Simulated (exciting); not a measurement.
# Core excitons at the Cl K edge of SrClF, part 2 of 3

Aim: the Cl K absorption edge of SrClF with the electron–hole interaction treated explicitly, and what each term of the kernel does.

exciting sodium; X-ray absorption, core-level Bethe-Salpeter equation, exchange and statically screened direct term, Tamm-Dancoff, all-electron LAPW+lo LDA.

So far. Step 3 (A richer basis for the empty states): Against the first ground state the total energy moves by -8 meV an atom and the gap by -0.01 eV.

## (4) Screening, kernels and BSE for Cl atom 3

The absorber has 1 Sr at 3.07 Å, 4 Sr at 3.11 Å, 4 F at 3.23 Å and 4 Cl at 3.53 Å (13-fold, site symmetry 4mm).

File input.xml:

```
<input>
  <title>SrClF</title>
  <structure speciespath="." autormt="false" epslat="1.0e-5">
    <crystal>
      <basevect>7.7968210162 0.0000000000 0.0000000000</basevect>
      <basevect>0.0000000000 7.7968210162 0.0000000000</basevect>
      <basevect>0.0000000000 0.0000000000 13.1485254001</basevect>
    </crystal>
    <species speciesfile="Sr.xml" rmt="2.464">
      <atom coord="0.0000000000 0.5000000000 0.7985000000"/>
      <atom coord="0.5000000000 0.0000000000 0.2015000000"/>
    </species>
    <species speciesfile="Cl.xml" rmt="2.300">
      <atom coord="0.0000000000 0.5000000000 0.3571000000"/>
      <atom coord="0.5000000000 0.0000000000 0.6429000000"/>
    </species>
    <species speciesfile="F.xml" rmt="2.108">
      <atom coord="0.5000000000 0.5000000000 0.0000000000"/>
      <atom coord="0.0000000000 0.0000000000 0.0000000000"/>
    </species>
  </structure>
  <groundstate do="skip" xctype="LDA_PW" ngridk="4 4 2" rgkmax="7" gmaxvr="14" nempty="8" swidth="0.001" maxscl="100" epsengy="1e-5"/>
  <xs xstype="BSE" ngridk="3 3 2" ngridq="3 3 2" vkloff="0.097 0.273 0.493" rgkmax="7" nempty="54" gqmax="3" lmaxapwwf="5" lmaxemat="2" broad="0.01654" tevout="true">
    <energywindow intv="100.174 101.791" points="439"/>
    <screening screentype="full" nempty="83"/>
    <BSE xas="true" xasspecies="2" xasatom="1" xasedge="K" bsetype="singlet" nstlxas="1 50"/>
    <qpointset>
      <qpoint>0 0 0</qpoint>
    </qpointset>
    <plan>
      <doonly task="xsgeneigvec"/>
      <doonly task="writepmatxs"/>
      <doonly task="scrgeneigvec"/>
      <doonly task="scrwritepmat"/>
      <doonly task="screen"/>
      <doonly task="scrcoulint"/>
      <doonly task="exccoulint"/>
    </plan>
  </xs>
</input>
```

File input.xml for the last start (plan only):

```
  <plan>
    <doonly task="bse"/>
  </plan>
```

Command:

```
$ OMP_NUM_THREADS=1 mpirun -n 4 exciting
$ OMP_NUM_THREADS=4 exciting
```

Numbers of over 12 decimals in the logs are rounded to 6 here.

The program printed:

```text
| EXCITING SODIUM started for task xsgeneigvec ( 301)                          =
One-shot GS runs for BSE calculations
One-shot GS runs for k+qmt/2 grids
Info(xsgeneigvec): Generating eigenvectors for Q-point      1
Info(xsgeneigvec): Generation of eigenvectors finished
| EXCITING SODIUM started for task writepmatxs ( 320)                          =
Info(writepmatxs): Momentum matrix elements finished
| EXCITING SODIUM started for task scrgeneigvec ( 401)                         =
One-shot GS runs for BSE calculations
One-shot GS runs for k+qmt/2 grids
Info(xsgeneigvec): Generating eigenvectors for Q-point      1
Using screening GS parameters.
Info(xsgeneigvec): Generation of eigenvectors finished
| EXCITING SODIUM started for task scrwritepmat ( 420)                         =
Info(writepmatxs): Momentum matrix elements finished
Info(scrwritepmat): Momentum matrix elements for screening finished
| EXCITING SODIUM started for task screen ( 430)                               =
Info(screenlauncher): Calculating screening for unshifted q-grid.
Info(screenlauncher): Number of q points:       6
Info(screenlauncher): lowest (partially)  unoccupied state:     25
Info(screenlauncher): highest (partially) occupied state  :     24
Info(screenlauncher): number of occupied states considered:   24
Info(screenlauncher): number of unoccupied states considered:   84
Info(screenlauncher): Starting loop over q-points
Info(screenlauncher): Screening for unshifted q-grid finished
Info(screenlauncher): Screening finished
| EXCITING SODIUM started for task scrcoulint ( 440)                           =
Info(scrcoulintlauncher): Setting up screened Coulomb interaction matrix W.
Info(scrcoulintlauncher): Using momentum transfer vectors from list :   1 to  1
Info(scrcoulintlauncher): Calculating screened Coulomb interaction matrix W
Info(scrcoulintlauncher): Momentum transfer list index: iqmt=  1
Info(scrcoulintlauncher): Momentum transfer: vqmtl=   0.000   0.000   0.000
Info(scrcoulintlauncher): Calculating RR block of W
Info(scrcoulint): Inspecting occupations...
Info(setranges_modxs): Number of non-reduced k-points:       18
Info(setranges_modxs): Number of states considered:       79
Info(setranges_modxs): Number of (partially) occupied states:       10
Info(setranges_modxs): Highest (partially) occupied states:       24
Info(setranges_modxs): Number of (partially) unoccupied states:       55
Info(setranges_modxs): Lowest (partially) unoccupied states:       25
Info(scrcoulint): Selecting transitions...
Info(select_transitions): Inspecting transitions in the  band interval:
  lowest occupied state:   1
  highest occupied state:   2
  lowest unoccupied state:  25
  highest unoccupied state:  74
  Opening gap with a scissor of:      0.000/H      0.000/eV
Info(select_transitions): Number of participating transitions:    1800
Info(scrcoulint): Size of file SCCLI will be about     0.025481 GB
Info(scrcoulint): Using q-grid
Info(scrcoulint): Number of reduced q-points:      6
Info(scrcoulint): Number of non-reduced q-points:     18
Info(scrcoulint): Calculating W(G1,G2,qr) fourier coefficients
Info(scrcoulint): Calculating W matrix elements
Info(scrcoulintlauncher): Screened coulomb interaction finished for iqmt=   1
| EXCITING SODIUM started for task exccoulint ( 441)                           =
Info(exccoulintlauncher): Setting up exchange interaction matrix V.
Info(exccoulintlauncher): Using momentum transfer vectors from list :   1 to  1
Info(exccoulintlauncher):Calculating exchange interaction matrix V
Info(exccoulintlauncher): Momentum transfer list index: iqmt=  1
Info(exccoulintlauncher): Momentum transfer: vqmtl=   0.000   0.000   0.000
Info(exccoulintlauncher): Calculating RR block of V
Info(exccoulint): Inspecting occupations...
Info(setranges_modxs): Number of non-reduced k-points:       18
Info(setranges_modxs): Number of states considered:       79
Info(setranges_modxs): Number of (partially) occupied states:       10
Info(setranges_modxs): Highest (partially) occupied states:       24
Info(setranges_modxs): Number of (partially) unoccupied states:       55
Info(setranges_modxs): Lowest (partially) unoccupied states:       25
Info(exccoulint): Selecting transitions...
Info(select_transitions): Inspecting transitions in the  band interval:
  lowest occupied state:   1
  highest occupied state:   2
  lowest unoccupied state:  25
  highest unoccupied state:  74
  Opening gap with a scissor of:      0.000/H      0.000/eV
Info(select_transitions): Number of participating transitions:    1800
Info(exccoulint): Size of file EXCLI will be about     0.025481 GB
Info(exccoulint): Generating plane wave matrix elements for momentum transfer iqmt=   1
  Timing (in seconds)	   :     437.878
Info(exccoulint): Generating V matrix elements
Info(exccoulint): Zeroing Coulomb potential at G+qmt index:  1
Info(exccoulintlauncher): Exchange interaction finished for iqmt=   1
| EXCITING SODIUM started for task bse ( 445)                                  =
Info(bselauncher): Init time:    0.771830
Info(bselauncher): Setting up and diagonalizing BSE Hamiltonian.
Info(bselauncher): Using momentum transfer vectors from list :   1 to  1
Info(bselauncher): Distributing qmt-points over   1 processes.
Info(bselauncher): BSE type: singlet
Info(bselauncher): Momentum transfer list index: iqmt=  1
Info(bselauncher): Momentum transfer: vqmtl=   0.000   0.000   0.000
Info(bse): Inspecting occupations...
Info(setranges_modxs): Number of non-reduced k-points:       18
Info(setranges_modxs): Number of states considered:       79
Info(setranges_modxs): Number of (partially) occupied states:       10
Info(setranges_modxs): Highest (partially) occupied states:       24
Info(setranges_modxs): Number of (partially) unoccupied states:       55
Info(setranges_modxs): Lowest (partially) unoccupied states:       25
Info(select_transitions): Inspecting transitions in the  band interval:
  lowest occupied state:   1
  highest occupied state:   2
  lowest unoccupied state:  25
  highest unoccupied state:  74
  Opening gap with a scissor of:      0.000/H      0.000/eV
Info(select_transitions): Number of participating transitions:    1800
Info(bse): Selecting transitions...
Info(bse):bsegap (eV):  2738.260179
Info(bse): Assembling BSE matrix
  RR/RA blocks of global BSE-Hamiltonian:
  Size of the Hamiltonian:    1800
  Number of k-points:      18
  Distributing matrix to   1 processes
  Local matrix shape   1800 x  1800
Info(bse): max local RAM needed for BSE matrices ~     0.048280 GB
Info(setup_bse_block): Setting up RR part of hamiltonian
Info(setup_bse_block): Singlet spin state
Info(bse): Diagonalizing RR Hamiltonian (TDA)
Info(bse): Invoking Lapack routine ZHEEVR
      1800 eigen solutions found in the interval:
         i1=       1 i2=    1800
Info(bse): Writing excition energies and oscillator strengths to text file.
Info(makespectrum_dist): Making spectrum using formula for coupling with time reversed AR basis.
Info(makespectrum_dist): Using formalism for vanishing momentum transfer.
Info(writederived): Writing quantities derived from the macroscopic dielectric function.
Info(bselauncher): Spectrum finished for iqmt=  1
Info(bselauncher): All done for BSE type singlet
```

Wall time 12 min (4 MPI ranks of Arm Neoverse V1, shared host).

Wall time by task: xsgeneigvec 6.8 s, writepmatxs 6.3 s, scrgeneigvec 5.5 s, scrwritepmat 4.7 s, screen 98 s, scrcoulint 2.1 min, exccoulint 7.4 min, bse 4.2 s.

The Cl K spectrum of Cl atom 3 (energy from the Kohn–Sham onset, core level to the lowest empty state found on the meshes used, 2737.89 eV; the ground-state mesh sets it, and the shifted mesh has its lowest transition 0.37 eV above it; Im ε scaled to the maximum of the singlet run; cut below the end of the band set):

```csv
E (eV),isotropic,ε ⊥ c,ε ∥ c
-4.0,0.02,0.02,0.02
-3.5,0.03,0.03,0.02
-3.0,0.03,0.04,0.03
-2.5,0.04,0.05,0.04
-2.0,0.07,0.07,0.05
-1.5,0.11,0.12,0.08
-1.0,0.21,0.24,0.14
-0.5,0.49,0.59,0.30
0.0,0.96,1.11,0.67
0.5,0.90,0.82,1.05
1.0,0.59,0.57,0.62
1.5,0.41,0.42,0.38
2.0,0.32,0.33,0.32
2.5,0.28,0.26,0.33
3.0,0.24,0.21,0.31
3.5,0.21,0.18,0.27
4.0,0.20,0.16,0.28
4.5,0.21,0.17,0.28
5.0,0.18,0.15,0.23
5.5,0.16,0.13,0.21
6.0,0.14,0.12,0.17
6.5,0.15,0.15,0.16
7.0,0.15,0.16,0.13
7.5,0.14,0.15,0.10
8.0,0.14,0.16,0.09
8.5,0.15,0.19,0.09
9.0,0.18,0.20,0.12
9.5,0.16,0.16,0.15
10.0,0.12,0.13,0.12
10.5,0.11,0.10,0.11
11.0,0.12,0.11,0.15
11.5,0.15,0.13,0.18
12.0,0.16,0.14,0.20
12.5,0.17,0.14,0.24
13.0,0.17,0.14,0.22
13.5,0.16,0.16,0.17
14.0,0.14,0.15,0.11
14.5,0.12,0.14,0.08
15.0,0.11,0.13,0.07
15.5,0.12,0.15,0.07
16.0,0.14,0.18,0.06
16.5,0.13,0.17,0.06
17.0,0.12,0.14,0.07
17.5,0.12,0.13,0.09
18.0,0.11,0.12,0.09
18.5,0.12,0.13,0.09
19.0,0.12,0.13,0.11
```

Maxima (height): 0.1 eV (1.00), 6.7 eV (0.15), 8.9 eV (0.18) and 12.4 eV (0.17).

The Hamiltonian has 1800 rows. The lowest groups of eigenvalues and the brightest ones, on the scale above (the program counts from the shifted mesh's onset, 0.37 eV higher). Core spinors bring spin-forbidden partners, so dark means forbidden by spin or by symmetry, and the shifted mesh splits states that symmetry would keep together:

```csv
energy (eV),states within 10 meV,relative strength
-1.316,2,0.0037
-1.031,2,0.014
-0.457,2,3.0e-4
-0.266,2,0.48
-0.188,2,0.039
-0.120,2,0.042
-0.091,2,0.17
-0.066,2,0.26
0.107,2,1.00
0.296,2,0.22
0.423,2,0.41
0.574,2,0.21
```

## (5) Independent particles

input.xml, as its differences from that of step 4:

```diff
@@ -25,3 +25,3 @@
     <screening screentype="full" nempty="83"/>
-    <BSE xas="true" xasspecies="2" xasatom="1" xasedge="K" bsetype="singlet" nstlxas="1 50"/>
+    <BSE xas="true" xasspecies="2" xasatom="1" xasedge="K" bsetype="IP" nstlxas="1 50"/>
     <qpointset>
@@ -30,9 +30,3 @@
     <plan>
-      <doonly task="xsgeneigvec"/>
-      <doonly task="writepmatxs"/>
-      <doonly task="scrgeneigvec"/>
-      <doonly task="scrwritepmat"/>
-      <doonly task="screen"/>
-      <doonly task="scrcoulint"/>
-      <doonly task="exccoulint"/>
+      <doonly task="bse"/>
     </plan>
```

Command:

```
$ OMP_NUM_THREADS=4 exciting
```

The program printed:

```text
| EXCITING SODIUM started for task bse ( 445)                                  =
Info(bselauncher): Init time:    0.773160
Info(bselauncher): Setting up and diagonalizing BSE Hamiltonian.
Info(bselauncher): Using momentum transfer vectors from list :   1 to  1
Info(bselauncher): Distributing qmt-points over   1 processes.
Info(bselauncher): BSE type: IP
Info(bselauncher): Momentum transfer list index: iqmt=  1
Info(bselauncher): Momentum transfer: vqmtl=   0.000   0.000   0.000
Info(bse): Inspecting occupations...
Info(setranges_modxs): Number of non-reduced k-points:       18
[...]
highest unoccupied state:  74
  Opening gap with a scissor of:      0.000/H      0.000/eV
Info(select_transitions): Number of participating transitions:    1800
Info(bse): Selecting transitions...
Info(bse):bsegap (eV):  2738.260179
Info(bse): IP requested, nothing much to do
Info(bse): Writing excition energies and oscillator strengths to text file.
Info(makespectrum_dist): Making spectrum using formula for coupling with time reversed AR basis.
Info(makespectrum_dist): Using formalism for vanishing momentum transfer.
Info(writederived): Writing quantities derived from the macroscopic dielectric function.
Info(bselauncher): Spectrum finished for iqmt=  1
Info(bselauncher): All done for BSE type IP
```

It took 1.5 s on 4 threads.

Maxima (height): 3.9 eV (0.41), 5.7 eV (0.28), 7.8 eV (0.23), 10.6 eV (0.26) and 14.8 eV (0.25); 1 lower ones aren't listed. Against the singlet run the r.m.s. difference is 85 %. Moving the earlier curve by +3.1 eV leaves 45 %. The highest maximum lies at 3.9 eV (0.41), against 0.1 eV (1.00).

## (6) Exchange alone

input.xml, as its differences from that of step 5:

```diff
@@ -25,3 +25,3 @@
     <screening screentype="full" nempty="83"/>
-    <BSE xas="true" xasspecies="2" xasatom="1" xasedge="K" bsetype="IP" nstlxas="1 50"/>
+    <BSE xas="true" xasspecies="2" xasatom="1" xasedge="K" bsetype="RPA" nstlxas="1 50"/>
     <qpointset>
```

Command:

```
$ OMP_NUM_THREADS=4 exciting
```

The program printed:

```text
| EXCITING SODIUM started for task bse ( 445)                                  =
Info(bselauncher): Init time:    0.768946
Info(bselauncher): Setting up and diagonalizing BSE Hamiltonian.
Info(bselauncher): Using momentum transfer vectors from list :   1 to  1
Info(bselauncher): Distributing qmt-points over   1 processes.
Info(bselauncher): BSE type: RPA
Info(bselauncher): Momentum transfer list index: iqmt=  1
Info(bselauncher): Momentum transfer: vqmtl=   0.000   0.000   0.000
Info(bse): Inspecting occupations...
Info(setranges_modxs): Number of non-reduced k-points:       18
[...]
Info(setup_bse_block): Setting up RR part of hamiltonian
Info(setup_bse_block): Using RPA approximation
Info(bse): Diagonalizing RR Hamiltonian (TDA)
Info(bse): Invoking Lapack routine ZHEEVR
      1800 eigen solutions found in the interval:
         i1=       1 i2=    1800
Info(bse): Writing excition energies and oscillator strengths to text file.
Info(makespectrum_dist): Making spectrum using formula for coupling with time reversed AR basis.
Info(makespectrum_dist): Using formalism for vanishing momentum transfer.
Info(writederived): Writing quantities derived from the macroscopic dielectric function.
Info(bselauncher): Spectrum finished for iqmt=  1
Info(bselauncher): All done for BSE type RPA
```

Wall time 6 s (4 threads).

Maxima (height): 3.9 eV (0.41), 5.7 eV (0.28), 7.8 eV (0.23), 10.6 eV (0.26) and 14.8 eV (0.25); 1 lower ones aren't listed. The spectrum is that of the independent-particle run within 1 %.

## (7) Local-field cutoff

Changed against the first singlet run: cutoff of the kernels (bohr⁻¹) from 3 to 1.5.

input.xml, as its differences from that of step 6:

```diff
@@ -22,6 +22,6 @@
   <groundstate do="skip" xctype="LDA_PW" ngridk="4 4 2" rgkmax="7" gmaxvr="14" nempty="8" swidth="0.001" maxscl="100" epsengy="1e-5"/>
-  <xs xstype="BSE" ngridk="3 3 2" ngridq="3 3 2" vkloff="0.097 0.273 0.493" rgkmax="7" nempty="54" gqmax="3" lmaxapwwf="5" lmaxemat="2" broad="0.01654" tevout="true">
+  <xs xstype="BSE" ngridk="3 3 2" ngridq="3 3 2" vkloff="0.097 0.273 0.493" rgkmax="7" nempty="54" gqmax="1.5" lmaxapwwf="5" lmaxemat="2" broad="0.01654" tevout="true">
     <energywindow intv="100.174 101.791" points="439"/>
     <screening screentype="full" nempty="83"/>
-    <BSE xas="true" xasspecies="2" xasatom="1" xasedge="K" bsetype="RPA" nstlxas="1 50"/>
+    <BSE xas="true" xasspecies="2" xasatom="1" xasedge="K" bsetype="singlet" nstlxas="1 50"/>
     <qpointset>
@@ -30,3 +30,6 @@
     <plan>
-      <doonly task="bse"/>
+      <doonly task="xsgeneigvec"/>
+      <doonly task="screen"/>
+      <doonly task="scrcoulint"/>
+      <doonly task="exccoulint"/>
     </plan>
```

File input.xml for the last start (plan only):

```
  <plan>
    <doonly task="bse"/>
  </plan>
```

Command:

```
$ OMP_NUM_THREADS=1 mpirun -n 4 exciting
$ OMP_NUM_THREADS=4 exciting
```

The program printed:

```text
| EXCITING SODIUM started for task xsgeneigvec ( 301)                          =
One-shot GS runs for BSE calculations
One-shot GS runs for k+qmt/2 grids
Info(xsgeneigvec): Generating eigenvectors for Q-point      1
Info(xsgeneigvec): Generation of eigenvectors finished
| EXCITING SODIUM started for task screen ( 430)                               =
Info(screenlauncher): Calculating screening for unshifted q-grid.
Info(screenlauncher): Number of q points:       6
Info(screenlauncher): lowest (partially)  unoccupied state:     25
[...]
Info(setup_bse_block): Setting up RR part of hamiltonian
Info(setup_bse_block): Singlet spin state
Info(bse): Diagonalizing RR Hamiltonian (TDA)
Info(bse): Invoking Lapack routine ZHEEVR
      1800 eigen solutions found in the interval:
         i1=       1 i2=    1800
Info(bse): Writing excition energies and oscillator strengths to text file.
Info(makespectrum_dist): Making spectrum using formula for coupling with time reversed AR basis.
Info(makespectrum_dist): Using formalism for vanishing momentum transfer.
Info(writederived): Writing quantities derived from the macroscopic dielectric function.
Info(bselauncher): Spectrum finished for iqmt=  1
Info(bselauncher): All done for BSE type singlet
```

Run time: 2.3 min. Hardware: 4 MPI ranks.

These settings are cheaper. The spectrum differs from the singlet run by 22 % r.m.s. Moving the earlier curve by +0.3 eV leaves 11 %. The highest maximum lies at 0.4 eV (0.84), against 0.1 eV (1.00). The first bright state moves from -0.27 to -0.21 eV. The kernels miss the short-range part of the Coulomb interaction, its components above their cutoff.

```csv
E (eV),first run,this run
-4.0,0.02,0.02
-3.0,0.03,0.03
-2.0,0.07,0.05
-1.0,0.21,0.13
0.0,0.96,0.64
1.0,0.59,0.66
2.0,0.32,0.36
3.0,0.24,0.27
4.0,0.20,0.23
5.0,0.18,0.20
6.0,0.14,0.15
7.0,0.15,0.16
8.0,0.14,0.14
9.0,0.18,0.19
10.0,0.12,0.14
11.0,0.12,0.12
12.0,0.16,0.17
13.0,0.17,0.18
14.0,0.14,0.15
15.0,0.11,0.12
16.0,0.14,0.15
17.0,0.12,0.13
18.0,0.11,0.12
19.0,0.12,0.14
```

[end of part 2 of 3]

[Banner, clock and machine lines of the logs are left out without a mark of their own.]

[Logs are printed without paths, hosts, clocks, repeated set-up lines and the standing remarks that a program may print on its own settings, such as how far it seeks lower states.]

[Hosts, paths, dates, database ids (printed as entryN), source tags and the programs' standing remarks are cut or masked in the printed files.]
